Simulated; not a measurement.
## TiS2 (P-3m1): stress along the axis against strain, fitted and tested on a withheld row

The database entry behind the starting cell is an old determination (1949), so it need not match the best structure at ambient conditions.

System: TiS2 (P-3m1), 2 S and 1 Ti in the cell. From the study “TiS2 (P-3m1) under uniaxial strain along c”.

Method: DFT PBE+D3(BJ), scalar-relativistic, plane waves, PAW; PAW set soft_1. Settings shared by all rows: cutoff 420 eV, 15×15×8 k-mesh. Only the zone centre was solved, so an instability at another wavevector cannot show here.

Stress is positive in compression; energies are extrapolated to zero smearing, and E0 is that at rest; the edges not held and the atoms are relaxed in each cell; all runs use 15×15×8 k points and Methfessel-Paxton smearing of 0.2 eV.

Computed values, one withheld:

```csv
strain (%),stress along the axis (GPa)
-4,3.092
-3,2.156
-2,1.331
-1,0.612
0,0.003
1,-0.504
2,-0.912
3,?
4,-1.525
```

Choose a law, fit it, and give the withheld stress along the axis (strain = 3 %).

**Law.** Hooke's law makes the stress proportional to the strain at first, and higher-order elasticity bends the line, so a cubic is fitted; stress is positive in compression. In symbols, σ = c0 + c1 x + c2 x² + c3 x³, x in %, with stress along the axis in GPa.

**Fit.** Least squares on 8 rows gives c0 = 0.0086746, c1 = -0.5567, c2 = 0.048602 and c3 = -0.0012891.

```
strain (%)  computed      fit  computed − fit
        -4     3.092   3.0956         -0.0036
        -3     2.156   2.1510          0.0050
        -2     1.331   1.3268          0.0042
        -1     0.612   0.6153         -0.0033
         0     0.003   0.0087         -0.0057
         1    -0.504  -0.5007         -0.0033
         2    -0.912  -0.9206          0.0086
         4    -1.525  -1.5230         -0.0020
```

The slope at zero strain gives a Young’s modulus of −100 c1 = 55.7 GPa along c.

**Prediction.** At strain = 3 % the law predicts -1.2588 GPa. The computed value is -1.245 GPa, 0.0138 above the prediction (1.1 % of it). The row lies between fitted rows, so this is an interpolation. The miss is 2.9 times the rms residual of the fit, 0.0048.

Wall times in the study that this comes from, which may hold more runs than are used here (PBE+D3(BJ), TiS2, 3 atoms, k-mesh 15×15×8, cutoff 420 eV), all on 4 threads of Intel Xeon at 2.50GHz (Skylake/Cascade Lake), shared host:

| run | runs | wall time |
| --- | --- | --- |
| cell relaxation | 10 | 34 to 76 s each |
| DFPT phonons | 9 | 91 s to 2.3 min each |

[Logs are printed without paths, hosts, clocks, repeated set-up lines and the standing remarks that a program may print on its own settings, such as how far it seeks lower states.]

[Hosts, paths, dates, database ids (printed as entryN), source tags and the programs' standing remarks are cut or masked in the printed files.]
